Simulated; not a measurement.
**V_O (site 1) (+1) in a 56-atom cell of K2MoO4 (C2/m)**

Aim: the structure, spin and electronic states of V_O (site 1) in K2MoO4 (C2/m) with charge +1. The model is a cell of 56 host atoms with 1 O taken out.

Program: an electronic-structure code. Level of theory: plane-wave PAW DFT, PBEsol; relaxation and single points of a defect supercell at fixed charge in a uniform background. Results are calculated unless marked as measured.

## Step 1: Set-up

The cell holds 55 atoms: 16 K, 8 Mo and 31 O. Cell: a = 9.638 Å, b = 11.282 Å, c = 13.703 Å, α = 44.1°, β = 91.4°, γ = 81.4°. It derives from K2MoO4 (space group C2/m). Nearest the centre at fractional (0.347, 0.728, 0.414): Mo23 at 1.77 Å, K9 at 2.75 Å, K1 at 2.76 Å, O54 at 2.87 Å, K5 at 2.87 Å, O35 at 2.89 Å, O42 at 2.90 Å, K14 at 2.91 Å. The cell carries charge +1.

Known beforehand: the electronic dielectric constant, (2.71, 2.75, 2.72), and the static one, principal values (5.40, 6.49, 13.84), from a response run on this crystal (DFPT, PBEsol) at that run's own cell.

The cell's shortest repeat is 9.6 Å.

Spin is on, and the cell's moment is fixed at 1 μB.

## Step 2: Geometry, PBEsol

Each atom starts 0.05 Å or so off its site in a random direction. Forces are taken at one point at (¼, ¼, ¼). The cell holds 1 electron fewer than the neutral one, with a uniform background that keeps it neutral on the whole. The electron count is odd, so at least one spin is unpaired; this run locks the moment at 1 μB.

qp1_M1.relax/input.yaml

```yaml
crystal:
  lattice:
    - [-3.24276049, 6.0559037, 6.76040207]
    - [9.04886798, 0.0, 6.73828767]
    - [12.29162847, 6.0559037, -0.0221144]
  atoms:
    - { symbol: K, position: [0.13761593, 0.62723073, 0.36238407] }
    - { symbol: K, position: [0.13761593, 0.62723073, 0.86238407] }
    - { symbol: K, position: [0.63761593, 0.12723073, 0.36238407] }
    - { symbol: K, position: [0.63761593, 0.12723073, 0.86238407] }
    - { symbol: K, position: [0.36238407, 0.87276927, 0.13761593] }
    - { symbol: K, position: [0.36238407, 0.87276927, 0.63761593] }
    - { symbol: K, position: [0.86238407, 0.37276927, 0.13761593] }
    - { symbol: K, position: [0.86238407, 0.37276927, 0.63761593] }
    - { symbol: K, position: [0.20372179, 0.04731594, 0.29627821] }
    - { symbol: K, position: [0.20372179, 0.04731594, 0.79627821] }
    - { symbol: K, position: [0.70372179, 0.54731594, 0.29627821] }
    - { symbol: K, position: [0.70372179, 0.54731594, 0.79627821] }
    - { symbol: K, position: [0.29627821, 0.45268406, 0.20372179] }
    - { symbol: K, position: [0.29627821, 0.45268406, 0.70372179] }
    - { symbol: K, position: [0.79627821, 0.95268406, 0.20372179] }
    - { symbol: K, position: [0.79627821, 0.95268406, 0.70372179] }
    - { symbol: Mo, position: [0.47504714, 0.29941831, 0.02495286] }
    - { symbol: Mo, position: [0.47504714, 0.29941831, 0.52495286] }
    - { symbol: Mo, position: [0.97504714, 0.79941831, 0.02495286] }
    - { symbol: Mo, position: [0.97504714, 0.79941831, 0.52495286] }
    - { symbol: Mo, position: [0.02495286, 0.20058169, 0.47504714] }
    - { symbol: Mo, position: [0.02495286, 0.20058169, 0.97504714] }
    - { symbol: Mo, position: [0.52495286, 0.70058169, 0.47504714] }
    - { symbol: Mo, position: [0.52495286, 0.70058169, 0.97504714] }
    - { symbol: O, position: [0.41436176, 0.51096924, 0.34694589] }
    - { symbol: O, position: [0.41436176, 0.51096924, 0.84694589] }
    - { symbol: O, position: [0.91436176, 0.01096924, 0.34694589] }
    - { symbol: O, position: [0.91436176, 0.01096924, 0.84694589] }
    - { symbol: O, position: [0.34694589, 0.72772311, 0.91436176] }
    - { symbol: O, position: [0.84694589, 0.22772311, 0.41436176] }
    - { symbol: O, position: [0.84694589, 0.22772311, 0.91436176] }
    - { symbol: O, position: [0.08563824, 0.98903076, 0.15305411] }
    - { symbol: O, position: [0.08563824, 0.98903076, 0.65305411] }
    - { symbol: O, position: [0.58563824, 0.48903076, 0.15305411] }
    - { symbol: O, position: [0.58563824, 0.48903076, 0.65305411] }
    - { symbol: O, position: [0.15305411, 0.77227689, 0.08563824] }
    - { symbol: O, position: [0.15305411, 0.77227689, 0.58563824] }
    - { symbol: O, position: [0.65305411, 0.27227689, 0.08563824] }
    - { symbol: O, position: [0.65305411, 0.27227689, 0.58563824] }
    - { symbol: O, position: [0.13656592, 0.22467252, 0.36343408] }
    - { symbol: O, position: [0.13656592, 0.22467252, 0.86343408] }
    - { symbol: O, position: [0.63656592, 0.72467252, 0.36343408] }
    - { symbol: O, position: [0.63656592, 0.72467252, 0.86343408] }
    - { symbol: O, position: [0.36343408, 0.27532748, 0.13656592] }
    - { symbol: O, position: [0.36343408, 0.27532748, 0.63656592] }
    - { symbol: O, position: [0.86343408, 0.77532748, 0.13656592] }
    - { symbol: O, position: [0.86343408, 0.77532748, 0.63656592] }
    - { symbol: O, position: [0.47534799, 0.14239928, 0.02465201] }
    - { symbol: O, position: [0.47534799, 0.14239928, 0.52465201] }
    - { symbol: O, position: [0.97534799, 0.64239928, 0.02465201] }
    - { symbol: O, position: [0.97534799, 0.64239928, 0.52465201] }
    - { symbol: O, position: [0.02465201, 0.35760072, 0.47534799] }
    - { symbol: O, position: [0.02465201, 0.35760072, 0.97534799] }
    - { symbol: O, position: [0.52465201, 0.85760072, 0.47534799] }
    - { symbol: O, position: [0.52465201, 0.85760072, 0.97534799] }
  host:
    repeats: [1, 1, 1]
    atoms:
      - { symbol: K, position: [0.13761593, 0.62723073, 0.36238407] }
      - { symbol: K, position: [0.13761593, 0.62723073, 0.86238407] }
      # ... 54 more atoms of the perfect host
total_charge: 1
basis:
  ecutwfc: 420
  xc_grid: 2
hamiltonian:
  xc: pbesol
kpoints:
  mp_grid: { grid: [1, 1, 1], shift: [0.25, 0.25, 0.25] }
magnetization:
  spin_polarized: true
  initial_magnetization: 1
  spin_locking: { lock_magnetization: hard }
scf:
  occupations: { method: fixed }
  max_iter: 60
output:
  forces: true
  charged_corrections:
    epsilon: [2.71, 2.75, 2.72]
    static_epsilon: [[6.43, 0.0, -0.24], [0.0, 13.84, 0.0], [-0.24, 0.0, 5.46]]
    defect_position: [0.346946, 0.727723, 0.414362]
relax:
  f_tol: 0.02
  max_steps: 80
  random_displacement: { amplitude: 0.05, seed: 5926 }
checkpoint:
  write: "../qp1_M1.relax.run"
  compress: false
  write_wavefunctions: true
  write_every: 100000
```

The run is started by

```
$ dft run input.yaml --threads 4 --pin off --max-ram 7536MiB --backend cpu --events-out ev --progress --plain --runs-dir out
```

Numbers of over 12 decimals in the logs are rounded to 6 here.

The program printed:

```text
[... repeated set-up lines and file paths are left out, and long positions are rounded to six places ...]
Engine: dft, aarch64-unknown-linux-gnu
Pseudopotentials: kind: paw
Pseudopotential: K, paw, valence charge 9, recommended cutoff 420 eV (normal), K.paw
Pseudopotential: Mo, paw, valence charge 14, recommended cutoff 420 eV (normal), Mo.paw
Pseudopotential: O, paw, valence charge 6, recommended cutoff 420 eV (normal), O.paw
Functional definition: PBEsol
  exchange = pbesol_x
  correlation = pbesol_c
Crystal: 55 atoms, lattice volume = 1005.578 Å³
Basis set: ecut = 420 eV, 19613 PW (Γ), exchange–correlation on 144×160×192 points (8 copies of the dense FFT grid, shifted against one another)
Bands: 276, of which v1, the nominal top of the filled ones, is band 221 counted from 1 (220 counted from 0)
Symmetry: 1 space group operations
k-points: 1
Non-local potential: K, projectors of the file, l = 0: 3, l = 1: 2, l = 2: 2
Non-local potential: Mo, projectors of the file, l = 0: 3, l = 1: 2, l = 2: 2, l = 3: 1
Non-local potential: O, projectors of the file, l = 0: 2, l = 1: 2, l = 2: 1
PAW form: soft (Blöchl's): semilocal exchange-correlation on the pseudo side does not see the compensation charge
PAW frozen core: K, regenerated for the run's functional, and the local potential with it (the file was generated under x = pbe(κ = 0.804, μ = 0.219515), c = pbe(β = 0.066725))
PAW frozen core: Mo, regenerated for the run's functional, and the local potential with it (the file was generated under x = pbe(κ = 0.804, μ = 0.219515), c = pbe(β = 0.066725))
PAW frozen core: O, regenerated for the run's functional, and the local potential with it (the file was generated under x = pbe(κ = 0.804, μ = 0.219515), c = pbe(β = 0.066725))
PAW one-centre angular grid: K, 110 points (default); XC on 64 Gauss nodes
PAW one-centre angular grid: Mo, 590 points (default); XC on 64 Gauss nodes
PAW one-centre angular grid: O, 110 points (default); XC on 64 Gauss nodes
Initial density: superposition of atomic densities (chi_scale 0.1, normalization cell, long waves kept (reshape's long-wave potential 0.24 eV rms))
Starting moments: Σ|m| = 1 μB on 55 of 55 sites
Initial wavefunctions: pseudopotential atomic-orbital guess
Functional: x = pbesol(κ = 0.804, μ = 0.123457), c = pbesol(β = 0.046)
SCF iter   1: F=—  HF=-80919.283246 eV  |F-HF|=—  |Δ(HF+E_count)|=         —  Δρ=4.96e-2 (↑4.87e-2 ↓4.96e-2)  dr2=2.11e2  dr2_m=6.74e-2  M=1.000 μB ∫|m|=1.058 μB  β_m=0.30  ethr=3.10e-3  ⟨swp⟩=5.0  Hψ=1624  notcnv=0  defer=102
preconditioner: auto → Resta (q_TF=auto, 2.378 Å⁻¹)  ε∞=3.3  [insulator: Δε(μ)=2.069 eV  Ē_g=14.313 eV  n_scr=232 (ndim 8)  ℏωp=21.7 eV  f_vac=0.000  ε∞_Penn≈3.3]
spin=Collinear: Resta preconditioning applied to the charge; magnetization (m = ρ↑ − ρ↓) channel mixes plain (no charge-response kernel on spin).
SCF iter   2: F=—  HF=-80875.878747 eV  |F-HF|=—  |Δ(HF+E_count)|=    4.34e1  Δρ=2.49e-2 (↑2.45e-2 ↓2.49e-2)  dr2=4.36e1  dr2_m=7.45e-2  M=1.000 μB ∫|m|=1.065 μB  β_m=0.39  ethr=3.10e-3  ⟨swp⟩=4.0  Hψ=1926  notcnv=0  defer=106
SCF iter   3: F=—  HF=-80863.895793 eV  |F-HF|=—  |Δ(HF+E_count)|=    1.20e1  Δρ=1.05e-2 (↑1.04e-2 ↓1.05e-2)  dr2=6.02e0  dr2_m=3.80e-2  M=1.000 μB ∫|m|=1.079 μB  β_m=0.50  ethr=3.10e-3  ⟨swp⟩=3.0  Hψ=922  notcnv=0  defer=106
SCF iter   4: F=—  HF=-80862.248890 eV  |F-HF|=—  |Δ(HF+E_count)|=    1.65e0  Δρ=5.44e-3 (↑5.44e-3 ↓5.01e-3)  dr2=1.42e0  dr2_m=7.64e-3  M=1.000 μB ∫|m|=1.077 μB  β_m=0.58  ethr=1.37e-3  ⟨swp⟩=2.5  Hψ=862  notcnv=0  defer=106
SCF iter   5: F=—  HF=-80862.189421 eV  |F-HF|=—  |Δ(HF+E_count)|=   5.95e-2  Δρ=4.79e-3 (↑4.36e-3 ↓4.79e-3)  dr2=1.04e0  dr2_m=1.30e-3  M=1.000 μB ∫|m|=1.090 μB  β_m=0.51  ethr=3.21e-4  ⟨swp⟩=3.0  Hψ=1062  notcnv=0  defer=107
SCF iter   6: F=—  HF=-80862.067700 eV  |F-HF|=—  |Δ(HF+E_count)|=   1.22e-1  Δρ=1.13e-3 (↑1.13e-3 ↓1.07e-3)  dr2=4.18e-2  dr2_m=2.32e-4  M=1.000 μB ∫|m|=1.099 μB  β_m=0.68  ethr=2.36e-4  ⟨swp⟩=3.0  Hψ=879  notcnv=0  defer=107
SCF iter   7: F=—  HF=-80862.095735 eV  |F-HF|=—  |Δ(HF+E_count)|=   2.80e-2  Δρ=6.19e-4 (↑6.08e-4 ↓6.19e-4)  dr2=1.67e-2  dr2_m=3.01e-5  M=1.000 μB ∫|m|=1.106 μB  β_m=0.61  ethr=9.48e-6  ⟨swp⟩=3.0  Hψ=871  notcnv=0  defer=107
SCF iter   8: F=—  HF=-80862.096358 eV  |F-HF|=—  |Δ(HF+E_count)|=   6.23e-4  Δρ=2.66e-4 (↑2.66e-4 ↓2.63e-4)  dr2=3.01e-3  dr2_m=1.30e-5  M=1.000 μB ∫|m|=1.108 μB  β_m=0.64  ethr=3.79e-6  ⟨swp⟩=3.0  Hψ=806  notcnv=0  defer=107
SCF iter   9: F=—  HF=-80862.098048 eV  |F-HF|=—  |Δ(HF+E_count)|=   1.69e-3  Δρ=1.07e-4 (↑1.07e-4 ↓9.95e-5)  dr2=4.93e-4  dr2_m=2.27e-6  M=1.000 μB ∫|m|=1.110 μB  β_m=0.64  ethr=6.82e-7  ⟨swp⟩=2.0  Hψ=901  notcnv=0  defer=107
SCF iter  10: F=—  HF=-80862.098346 eV  |F-HF|=—  |Δ(HF+E_count)|=   2.98e-4  Δρ=8.59e-5 (↑8.59e-5 ↓8.44e-5)  dr2=3.24e-4  dr2_m=3.75e-7  M=1.000 μB ∫|m|=1.111 μB  β_m=0.51  ethr=1.12e-7  ⟨swp⟩=2.0  Hψ=800  notcnv=0  defer=107
SCF iter  11: F=—  HF=-80862.098346 eV  |F-HF|=—  |Δ(HF+E_count)|=   3.81e-7  Δρ=3.13e-5 (↑2.99e-5 ↓3.13e-5)  dr2=5.11e-5  dr2_m=1.01e-7  M=1.000 μB ∫|m|=1.111 μB  β_m=0.47  ethr=7.34e-8  ⟨swp⟩=2.0  Hψ=795  notcnv=0  defer=107
SCF iter  12: F=-80862.098369 eV  HF=-80862.098363 eV  |F-HF|=6.02e-6  |Δ(HF+E_count)|=   1.70e-5  Δρ=1.05e-5 (↑1.05e-5 ↓1.04e-5)  dr2=4.49e-6  dr2_m=1.31e-8  M=1.000 μB ∫|m|=1.111 μB  ethr=2.27e-9  ⟨swp⟩=2.0  Hψ=1656  notcnv=0
SCF 1 converged in 12 iterations: F = -80862.098369 eV  dr2 = 4.49e-6
  greatest PAW one-centre occupation: 0.999 electrons in one spin orbital (limit 2), on the Mo atom at site 22 (counted from 0), in its partial waves of l = 0
relax step   1: F+E_penalty+E_count = -80862.09836870 eV  Δ(F+E_penalty+E_count) = +0.000e0 eV  max|allowed force component| = 5.115e0 eV/Å  Δτ_max = 0.0000 Å  (12 SCF iters, dr2 threshold 1.00e-5 eV, accepted)
[... the SCF cycles and remarks between the steps are left out from here to the last step ...]
relax step   2: F+E_penalty+E_count = -80863.56197050 eV  Δ(F+E_penalty+E_count) = -1.464e0 eV  max|allowed force component| = 6.348e-1 eV/Å  Δτ_max = 0.1949 Å  (9 SCF iters, dr2 threshold 1.00e-4 eV, accepted)
relax step   3: F+E_penalty+E_count = -80863.76169760 eV  Δ(F+E_penalty+E_count) = -1.997e-1 eV  max|allowed force component| = 2.680e-1 eV/Å  Δτ_max = 0.2000 Å  (9 SCF iters, dr2 threshold 2.52e-5 eV, accepted)
relax step   4: F+E_penalty+E_count = -80863.79660353 eV  Δ(F+E_penalty+E_count) = -3.491e-2 eV  max|allowed force component| = 5.861e-2 eV/Å  Δτ_max = 0.0781 Å  (8 SCF iters, dr2 threshold 4.49e-6 eV, accepted)
[...]
relax step  18: F+E_penalty+E_count = -80864.21761870 eV  Δ(F+E_penalty+E_count) = -2.389e-3 eV  max|allowed force component| = 2.676e-2 eV/Å  Δτ_max = 0.0220 Å  (7 SCF iters, dr2 threshold 1.11e-6 eV, accepted)
relax step  19: F+E_penalty+E_count = -80864.21677660 eV  Δ(F+E_penalty+E_count) = +8.421e-4 eV  max|allowed force component| = 4.383e-2 eV/Å  Δτ_max = 0.0812 Å  (10 SCF iters, rejected (line search))
relax step  20: F+E_penalty+E_count = -80864.21890177 eV  Δ(F+E_penalty+E_count) = -1.283e-3 eV  max|allowed force component| = 1.922e-2 eV/Å  Δτ_max = 0.0393 Å  (9 SCF iters, accepted)
SCF iter   1: F=—  HF=-80864.220480 eV  |F-HF|=—  |Δ(HF+E_count)|=         —  Δρ=6.77e-4 (↑6.77e-4 ↓6.46e-4)  dr2=9.45e-3  dr2_m=2.42e-4  M=1.000 μB ∫|m|=1.074 μB  β_m=0.30  ethr=2.07e-5  ⟨swp⟩=5.0  Hψ=1207  notcnv=0  defer=107
SCF iter   2: F=—  HF=-80864.219643 eV  |F-HF|=—  |Δ(HF+E_count)|=   8.37e-4  Δρ=4.75e-4 (↑4.75e-4 ↓4.54e-4)  dr2=4.22e-3  dr2_m=1.30e-4  M=1.000 μB ∫|m|=1.074 μB  β_m=0.57  ethr=2.14e-6  ⟨swp⟩=2.0  Hψ=592  notcnv=0  defer=107
SCF iter   3: F=—  HF=-80864.219350 eV  |F-HF|=—  |Δ(HF+E_count)|=   2.93e-4  Δρ=2.15e-4 (↑2.15e-4 ↓2.12e-4)  dr2=1.78e-3  dr2_m=9.00e-6  M=1.000 μB ∫|m|=1.074 μB  β_m=0.50  ethr=9.56e-7  ⟨swp⟩=2.0  Hψ=879  notcnv=0  defer=106
SCF iter   4: F=—  HF=-80864.219106 eV  |F-HF|=—  |Δ(HF+E_count)|=   2.44e-4  Δρ=4.17e-5 (↑4.17e-5 ↓3.98e-5)  dr2=5.54e-5  dr2_m=7.49e-7  M=1.000 μB ∫|m|=1.074 μB  β_m=0.64  ethr=4.03e-7  ⟨swp⟩=2.0  Hψ=797  notcnv=0  defer=102
SCF iter   5: F=—  HF=-80864.219314 eV  |F-HF|=—  |Δ(HF+E_count)|=   2.08e-4  Δρ=1.92e-5 (↑1.89e-5 ↓1.92e-5)  dr2=1.61e-5  dr2_m=5.30e-8  M=1.000 μB ∫|m|=1.075 μB  β_m=0.64  ethr=1.26e-8  ⟨swp⟩=2.0  Hψ=873  notcnv=0  defer=102
SCF iter   6: F=—  HF=-80864.219316 eV  |F-HF|=—  |Δ(HF+E_count)|=   2.35e-6  Δρ=1.15e-5 (↑1.15e-5 ↓1.13e-5)  dr2=5.64e-6  dr2_m=2.05e-8  M=1.000 μB ∫|m|=1.075 μB  β_m=0.64  ethr=3.65e-9  ⟨swp⟩=2.0  Hψ=793  notcnv=0  defer=102
SCF iter   7: F=—  HF=-80864.219318 eV  |F-HF|=—  |Δ(HF+E_count)|=   1.16e-6  Δρ=3.37e-6 (↑3.37e-6 ↓3.21e-6)  dr2=5.39e-7  dr2_m=3.38e-9  M=1.000 μB ∫|m|=1.075 μB  β_m=0.72  ethr=1.28e-9  ⟨swp⟩=2.0  Hψ=779  notcnv=0  defer=102
SCF iter   8: F=—  HF=-80864.219318 eV  |F-HF|=—  |Δ(HF+E_count)|=   5.60e-7  Δρ=2.38e-6 (↑2.37e-6 ↓2.38e-6)  dr2=2.59e-7  dr2_m=2.85e-10  M=1.000 μB ∫|m|=1.075 μB  β_m=0.61  ethr=1.22e-10  ⟨swp⟩=2.0  Hψ=795  notcnv=0  defer=102
SCF iter   9: F=-80864.219318 eV  HF=-80864.219318 eV  |F-HF|=2.69e-8  |Δ(HF+E_count)|=   2.53e-8  Δρ=7.78e-7 (↑7.78e-7 ↓7.52e-7)  dr2=2.56e-8  dr2_m=1.76e-10  M=1.000 μB ∫|m|=1.075 μB  ethr=2.27e-11  ⟨swp⟩=2.0  Hψ=1618  notcnv=0
SCF 21 converged in 9 iterations: F = -80864.219318 eV  dr2 = 2.56e-8
relax step  21: F+E_penalty+E_count = -80864.21931813 eV  Δ(F+E_penalty+E_count) = -4.164e-4 eV  max|allowed force component| = 1.569e-2 eV/Å  Δτ_max = 0.0384 Å  (9 SCF iters, accepted)
NSCF: frozen V_eff on 1 k-points
the band table was solved once a step of the walk had ended and its energy, with any forces and stress, was formed, with the checks that follow a solve (2322 applications of the Hamiltonian). They found nothing against the state; [...]
SCF converged after 9 iterations
Stability checked in part: among states of this total moment the steps that led to this state did not find it unstable. No probe was made; neither looks for a lower state of another moment (fixed_total_moment; see scf.lower_state_search)
Magnetization: 1.0000 μB (221.0000 up, 220.0000 down)
Absolute magnetization: 1.0793 μB (∫|ρ↑−ρ↓|, with the PAW one-centre terms)
Spin contamination: 0.0024 ħ² per cell (⟨S²⟩ above its minimum at these occupations)
Per-site moments (μB) at R_I (Å): [(0.000104619, 1.081933), (1.644070242770807e-5, 1.091513), (8.607641822357786e-5, 1.131933), [... 52 left out ...]
Free energy (F): -80864.219318 eV
Harris-Foulkes:  -80864.219318 eV  (|F-HF|=2.69e-8)
Internal energy: -80864.219318 eV  (E = F + TS)
E sigma→0 (E₀):  -80864.219318 eV
Fermi energy:    6.276194 (↑ 6.276194, ↓ 3.426999) eV
--- Per-component energies (eV) ---
  E_band       = -4251.707839
  E_kinetic    = 12960.976509
  E_local      = -36830.257302  (includes V_loc(G=0)·N_el)
  E_nonlocal   = 2855.078025
  E_hartree    = 13397.936342
  E_xc         = -5831.991493
  E_vxc        = -7314.051376  (∫ρ·V_xc dr)
  E_paw        = -42046.248565  (= ΣΔE_a)
  E_vpaw       = -2719.399898  (= ΣTr[D̂ρ^β])
  E_aug_tail   = 0.075911  (compensation charges beyond the density's cutoff)
  E_ewald      = -25374.283227
  E_core_change = 4.494482  (= ΣΔE_core)
  E_smearing   = -0.000000  (= −TS)
  E_closure    = 0.000000  (closes the sum)
  E_deformation_potential = 12.972545  (in the stress; not in F)
  Σ components = -80864.219318   (vs F -80864.219318, Δ=0.00e0)
--- Forces (eV/Å), atoms counted from 1 ---
  atom   1  K     -0.00224020     0.00194870    -0.00107249
  atom   2  K      0.00141717    -0.00166077    -0.00171215
  [... 2 atoms left out ...]
  atom   5  K      0.00023920     0.00082221     0.00053755
  [... 3 atoms left out ...]
  atom   9  K     -0.00054947     0.00055393    -0.00092933
  [... 4 atoms left out ...]
  atom  14  K     -0.00055883     0.00030971    -0.00066035
  [... 8 atoms left out ...]
  atom  23  Mo    -0.00678688     0.00186044     0.01450080
  [... 1 atom left out ...]
  atom  25  O     -0.00687768     0.00639603    -0.01387035
  [... 6 atoms left out ...]
  atom  32  O      0.00042123     0.00132673     0.00130846
  [... 2 atoms left out ...]
  atom  35  O      0.00229362    -0.00101747    -0.00318762
  [... 6 atoms left out ...]
  atom  42  O      0.01182756    -0.00797607    -0.00282005
  [... 11 atoms left out ...]
  atom  54  O     -0.00366048     0.00135725    -0.00267594
  [... 1 atom left out ...]
  max |Σ_I F_I| component: 7.82e-5 eV/Å
--- Charged-cell corrections in eV (Makov–Payne, q = +1.000 e, ε = [[6.430, 0.000, -0.240], [0.000, 13.840, 0.000], [-0.240, 0.000, 5.460]]) ---
  F (periodic)     = -80864.219318  (uncorrected; the corrections below are reported, never added to it)
  E_corr1          = +0.250368  (monopole, q²α_M/2ε̄L, of the cell on which ε is isotropic)
  F Makov-Payne    = -80863.968950  (F + E_corr1; no measured alignment; for a localised charge, not one spread in a band: unchecked)
  no potential alignment in this run, which stands beside a crystal: run the host's input off dft write-host-input, and read the two finished runs by dft place-levels (neither reads a slab, a wire or a sheet, whose cell leaves a vacuum)
--- Band table (eV) ---
  k-point 0 ↑: bands = ["-57.0552", "-56.6579", "-56.6209", "-56.5866", [... 268 left out ...] "11.7745", "11.7915", "11.8819", "11.9285"]
  k-point 0 ↓: bands = ["-57.0262", "-56.6578", "-56.6205", "-56.5866", [... 268 left out ...] "11.7918", "11.8135", "11.8931", "11.9413"]
--- Relaxed structure (21 steps of the walk, 19 accepted, 0 SCFs on fresh bases) ---
  F+E_penalty+E_count = -80864.21931813 eV   max|allowed force component| = 1.569e-2 eV/Å
  atoms:
    - { symbol: K, position: [0.106764, 0.637268, 0.349292] }
    - { symbol: K, position: [0.135647, 0.628350, 0.860079] }
    [... 2 atoms left out ...]
    - { symbol: K, position: [0.353687, 0.896408, 0.107653] }
    [... 3 atoms left out ...]
    - { symbol: K, position: [0.208174, 0.049116, 0.293845] }
    [... 4 atoms left out ...]
    - { symbol: K, position: [0.295889, 0.437002, 0.726998] }
    [... 8 atoms left out ...]
    - { symbol: Mo, position: [0.529851, 0.681830, 0.467209] }
    [... 1 atom left out ...]
    - { symbol: O, position: [0.409238, 0.587353, 0.416555] }
    [... 6 atoms left out ...]
    - { symbol: O, position: [0.090835, 0.983185, 0.157500] }
    [... 2 atoms left out ...]
    - { symbol: O, position: [0.568716, 0.474948, 0.651028] }
    [... 6 atoms left out ...]
    - { symbol: O, position: [0.655524, 0.715861, 0.362892] }
    [... 11 atoms left out ...]
    - { symbol: O, position: [0.499327, 0.845503, 0.461946] }
    [... 1 atom left out ...]
```

Wall time 7.4 min (4 threads of Arm Neoverse V2, shared host); peak memory 3.2 GiB.

Step by step:

```tsv
step	energy less that of the first step (eV)	largest force component (eV/Å)
1	0.0000	5.1153
2	-1.4636	0.6348
3	-1.6633	0.2680
4	-1.6982	0.0586
5	-1.7036	0.0184
6	-1.7047	0.0298
7	-1.7054	0.0213
8	-1.7070	0.0430
9	-1.7173	0.3071
10	-1.7605	0.4912
11	-1.8650	0.5199
12	-2.0064	0.5471
13	-2.0317	0.8162
14	-2.0796	0.2682
15	-2.0752	0.2913
16	-2.1120	0.1000
17	-2.1169	0.0893
18	-2.1193	0.0268
19	-2.1184	0.0438
20	-2.1205	0.0192
21	-2.1209	0.0157
```

Relaxation steps 15, 19 were tried and not accepted.

The atoms that moved most (Å, from the sites as typed, ahead of the random displacement, the mean shift of all atoms taken out):

```tsv
atom	dx	dy	dz	length
O25	1.556	0.396	0.476	1.675
O49	0.715	-0.873	0.594	1.275
Mo18	0.582	0.040	0.267	0.642
O45	0.196	0.524	-0.064	0.564
O54	-0.199	-0.229	-0.255	0.396
Mo23	-0.289	-0.012	-0.096	0.305
K1	0.023	-0.260	-0.144	0.298
K5	-0.133	-0.228	0.098	0.282
```

The largest force component ends at 0.0157 eV/Å, within the tolerance of 0.02 eV/Å. The energy fell by 2.12 eV, counted from the randomly displaced start.

The atoms nearest to the centre after the run:

```tsv
atom	distance (Å)
O25	1.586
Mo23	1.739
O54	2.475
K9	2.739
O35	2.786
K1	3.017
O42	3.080
O32	3.107
K14	3.122
K5	3.138
```

(Continued in part 2 of 2.)

[Logs are printed without paths, hosts, clocks, repeated set-up lines and the standing remarks that a program may print on its own settings, such as how far it seeks lower states.]

[Hosts, paths, dates, database ids (printed as entryN), source tags and the programs' standing remarks are cut or masked in the printed files.]

[A defect's name tells the site on which it was built; relaxed atoms can leave that site.]

[For some hosts the program warned that the k-mesh of the response run may be too coarse for force constants and the static dielectric constant; such warnings are not shown here.]
